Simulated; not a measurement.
Computed results, one entry a study.

```cif
data_cu2gese3
_symmetry_space_group_name_H-M 'Imm2'
_symmetry_Int_Tables_number 44
_cell_length_a 3.9859
_cell_length_b 11.7249
_cell_length_c 5.5363
_cell_angle_alpha 90.000
_cell_angle_beta 90.000
_cell_angle_gamma 90.000
_cell_volume 258.73
loop_
_atom_site_label
_atom_site_type_symbol
_atom_site_symmetry_multiplicity
_atom_site_Wyckoff_symbol
_atom_site_fract_x
_atom_site_fract_y
_atom_site_fract_z
_atom_site_occupancy
Se1 Se 2 a 0.00000 0.00000 0.00703 1
Se2 Se 4 d 0.00000 0.33000 0.99928 1
Ge1 Ge 2 b 0.50000 0.00000 0.73323 1
Cu1 Cu 4 d 0.00000 0.16690 0.26159 1
_calc_subject 'Effective band structure of Cu2GeSe3'
_calc_method 'DFT, LDA, plane-wave PAW, default files, scalar-relativistic'
_calc_program 'unnamed code'
_calc_settings 'cutoff 420 eV, 10×10×10 k-mesh, Fermi-Dirac occupations, smearing width 0.05 eV, photon energies (21.2, 100, 1486.7, 9251.7) eV, gaussian fwhm 0.1 eV, lorentzian fwhm at zero 0.05 eV, sample temperature 300 K, light unpolarised, analyser angle 60 deg from the beam (unpolarised) or the polarisation (linear), emission gaussian fwhm 0.2 eV, DOS k mesh 14×14×14, DOS method tetrahedron, spectral half width 0.1 eV, supercell matrix ([2, -1, -1], [-1, 2, 0], [1, -2, 1]), paw'
_calc_cost '1 run, 87 s in all on 4 threads of Intel Xeon Platinum 8488C (Sapphire Rapids), shared host (the runs of this entry)'
_calc_notes 'At 1486.7 eV the valence spectrum has its highest listed peaks within 13 eV at 1.8 eV (Cu 3d), 2.1 eV (Cu 3d), 2.4 eV (Cu 3d) and 3.7 eV (mixed, Cu 3d leading), and the deeper Ge 3d line at 25.6 eV is higher still (without the spin–orbit splitting that a measurement shows).'
_calc_least_gap_of_the_main_run_on_its_meshes_and_path 'under 0.05 eV or none'
_calc_weight_of_the_stored_levels_near_the_edges_6_ev_each_way_at_most_held_by_levels_of_under_half_a_state '54 %, in 16.1 levels a point'
_calc_strongest_listed_peak_within_13_ev_of_the_zero_at_1486p7_ev '2.4 eV binding, mostly Cu 3d'
_calc_strongest_listed_peak_within_13_ev_of_the_zero_at_21p2_ev '3.7 eV binding, mostly Se 4p'
_calc_cu_3d_centre_of_the_filled_part '-2.49 eV (9.8 states an atom)'
```

[Logs are printed without paths, hosts, clocks, repeated set-up lines and the standing remarks that a program may print on its own settings, such as how far it seeks lower states.]

[Hosts, paths, dates, database ids (printed as entryN), source tags and the programs' standing remarks are cut or masked in the printed files.]

[Maps of the electrostatic potential energy from the program leave out the sawtooth potential of an applied field or a dipole correction, so their vacuum need not be flat; work functions include it.]
